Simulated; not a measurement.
**Do the potentials matter for GW? NaI (Fm-3m) at Γ**

How far do the atomic datasets move the G0W0 levels of NaI (Fm-3m)?

Method: G0W0 on PBE, plane waves, several kinds of atomic data.

This is a report of a sequence of runs, with most program output left out.

**1. The starting structure**

It takes space group Fm-3m (No. 225, cubic). The conventional cell has a = 6.473 Å, b = 6.473 Å, c = 6.473 Å, α = 90.00°, β = 90.00°, γ = 90.00°. Nearest to Na lie 6 I at 3.24 Å. Nearest to I lie 6 Na at 3.24 Å. Farther neighbours and most contacts between anions are not listed.

The cell and positions come from the Crystallography Open Database and are kept as given unless a step says otherwise. Spin-orbit coupling is left out unless a step names it.

**2. PAW set soft_1 data**

Now the one-shot GW correction: screening in the RPA, then the self-energy of the levels asked for. This step takes PAW set soft_1 files.

This step: G0W0 on PBE, plane waves, PAW; PAW set soft_1.

The input, input.yaml:

```yaml
crystal:
  lattice:
    - [0.0, 3.2364, 3.2364]
    - [3.2364, 0.0, 3.2364]
    - [3.2364, 3.2364, 0.0]
  atoms:
    - { symbol: Na, position: [0.0, 0.0, 0.0] }
    - { symbol: I, position: [0.5, 0.5, 0.5] }
kpoints:
  mp_grid: { grid: [4, 4, 4] }
hamiltonian:
  xc: pbe
  pseudopotentials: { kind: paw, paw: { folder: soft_1 } }
scf:
  occupations: { method: fixed }
gw:
  n_empty_bands: 282
  ecut_chi: 150.0
  qp_bands: [v6, c3]
  qp_kpoints: [[0, 0, 0]]
  screening: { model: contour_deformation }
```

Run with:

```
$ dft run input.yaml --threads 2 --pin off --max-ram 73728MiB --backend cuda --events-out ev --progress --plain --runs-dir out --devices 1 --max-vram 13GiB
```

Run time: 5.7 s. Hardware: 1 × NVIDIA H100 80GB HBM3 (shared by 6 runs) with 2 threads of AMD EPYC 7R13 (Zen 3), shared host; peak memory 1.1 GiB; 5.6 s of CPU time.

This step gave:

| Item | Value |
| --- | --- |
| bands summed | 295 |
| RPA ε∞ on this mesh (eigenvalues) | 3.207, 3.207, 3.207 |
| plane waves in the screening matrix | 283 |
| q-points in the mesh | 64 |
| least direct G0W0 gap on the computed points | 5.626 eV |

**3. Hard PAW data**

This step: G0W0 on PBE, plane waves, PAW.

input.yaml: that of step 2 with these lines changed.

```diff
@@ -12,3 +12,3 @@
   xc: pbe
-  pseudopotentials: { kind: paw, paw: { folder: soft_1 } }
+  pseudopotentials: { kind: paw, source: dft }
 scf:
```

It took 6.5 s on 1 × NVIDIA H100 80GB HBM3 (shared by 6 runs) with 2 threads; peak memory 1.2 GiB.

Numbers from this step:

- bands summed: 295
- RPA ε∞ on this mesh (eigenvalues): 3.211, 3.211, 3.211
- plane waves in the screening matrix: 283
- q-points in the mesh: 64
- least direct G0W0 gap on the computed points: 5.629 eV

**4. Norm-conserving data**

This step: G0W0 on PBE, plane waves, norm-conserving pseudopotentials.

input.yaml: that of step 3 with these lines changed.

```diff
@@ -12,3 +12,3 @@
   xc: pbe
-  pseudopotentials: { kind: paw, source: dft }
+  pseudopotentials: { kind: nc }
 scf:
```

It took 9 s on 1 × NVIDIA H100 80GB HBM3 (shared by 6 runs) with 2 threads; peak memory 1.4 GiB.

Numbers from this step:

* bands summed: 290
* RPA ε∞ on this mesh (eigenvalues): 3.211, 3.211, 3.211
* plane waves in the screening matrix: 283
* least direct G0W0 gap on the computed points: 5.533 eV

**5. All-electron data**

This step: G0W0 on PBE, plane waves, all-electron datasets made for the crystal.

input.yaml: that of step 4 with these lines changed.

```diff
@@ -12,3 +12,3 @@
   xc: pbe
-  pseudopotentials: { kind: nc }
+  pseudopotentials: { kind: all_electron }
 scf:
```

The job ended after 23 s (1 × NVIDIA H100 80GB HBM3 (shared by 6 runs) with 2 threads; peak memory 3 GiB).

Numbers from this step:

```yaml
bands_summed: 314
rpa_eps_infinity_on_this_mesh_eigenvalues: 3.210, 3.210, 3.210
plane_waves_in_the_screening_matrix: 283
least_direct_g0w0_gap_on_the_computed_points: 5.623 eV
```

**6. The levels at Γ**

PBE levels at Γ, in eV from the top filled level at Γ, which need not be the valence top:

| band | PAW set soft_1 | hard PAW | norm-conserving | all-electron |
| --- | --- | --- | --- | --- |
| v6 | -22.447 | -22.451 | -22.466 | -22.449 |
| v5 | -22.447 | -22.451 | -22.466 | -22.449 |
| v4 | -11.016 | -11.019 | -11.025 | -11.017 |
| v3 | 0.000 | 0.000 | 0.000 | 0.000 |
| v2 | 0.000 | 0.000 | 0.000 | 0.000 |
| v1 | 0.000 | 0.000 | 0.000 | 0.000 |
| c1 | 3.642 | 3.642 | 3.639 | 3.643 |
| c2 | 7.959 | 7.958 | 7.958 | 7.959 |
| c3 | 7.959 | 7.958 | 7.958 | 7.959 |

G0W0 levels at Γ, in eV from the top filled level at Γ, which need not be the valence top:

| band | PAW set soft_1 | hard PAW | norm-conserving | all-electron |
| --- | --- | --- | --- | --- |
| v6 | -25.586 | -25.603 | -25.797 | -25.528 |
| v5 | -25.586 | -25.603 | -25.797 | -25.528 |
| v4 | -10.869 | -10.850 | -10.709 | -10.852 |
| v3 | 0.000 | 0.000 | 0.000 | 0.000 |
| v2 | 0.000 | 0.000 | 0.000 | 0.000 |
| v1 | 0.000 | 0.000 | 0.000 | 0.000 |
| c1 | 5.626 | 5.629 | 5.533 | 5.623 |
| c2 | 10.025 | 10.034 | 9.841 | 10.022 |
| c3 | 10.025 | 10.034 | 9.841 | 10.022 |

Times are wall times on 1 × NVIDIA H100 80GB HBM3 (shared by 6 runs) with 2 threads of AMD EPYC 7R13 (Zen 3), shared host, good to a factor of about two.

| data | cutoff (eV) | plane waves | electrons | time | host memory (GiB) |
| --- | --- | --- | --- | --- | --- |
| PAW set soft_1 | 420 | 1363 | 26.0 | 5.7 s | 1.1 |
| hard PAW | 700 | 2741 | 26.0 | 6.5 s | 1.2 |
| norm-conserving | 1197 | 6375 | 16.0 | 9 s | 1.4 |
| all-electron | 2805 | 22995 | 64.0 | 23 s | 3.0 |

**7. What came out**

```
PAW set soft_1  : direct gap at Γ 5.63 eV (start 3.64 eV)
hard PAW        : direct gap at Γ 5.63 eV (start 3.64 eV)
norm-conserving : direct gap at Γ 5.53 eV (start 3.64 eV)
all-electron    : direct gap at Γ 5.62 eV (start 3.64 eV)
settings        : 4×4×4 mesh, 282 empty bands, screening to 150 eV
```

In words: Against the all-electron run, the direct G0W0 gap at Γ differs by +0.003 eV (PAW set soft_1), +0.01 eV (hard PAW) and −0.09 eV (norm-conserving), and the starting gap by −0.001, −0.001 and −0.004 eV. The largest difference in any level is −0.27 eV, for v6 on norm-conserving data. All runs share mesh, empty bands and screening cutoff, which are modest; harder data converge more slowly in bands, so part of the differences is basis error. The many-body steps are scalar-relativistic: spin-orbit coupling is not in them.

[Paths, hosts, dates, memory and timing lines, banners, echoed tables and standing remarks are left out of the program output.]

[Logs are printed without paths, hosts, clocks, repeated set-up lines and the standing remarks that a program may print on its own settings, such as how far it seeks lower states.]

[Runs of the session that timed out or met a known fault of the program may be left out.]

[Cells called generated may have been cut or substituted from an entry of the Crystallography Open Database or the Materials Project.]

[Hosts, paths, dates, database ids (printed as entryN), source tags and the programs' standing remarks are cut or masked in the printed files.]
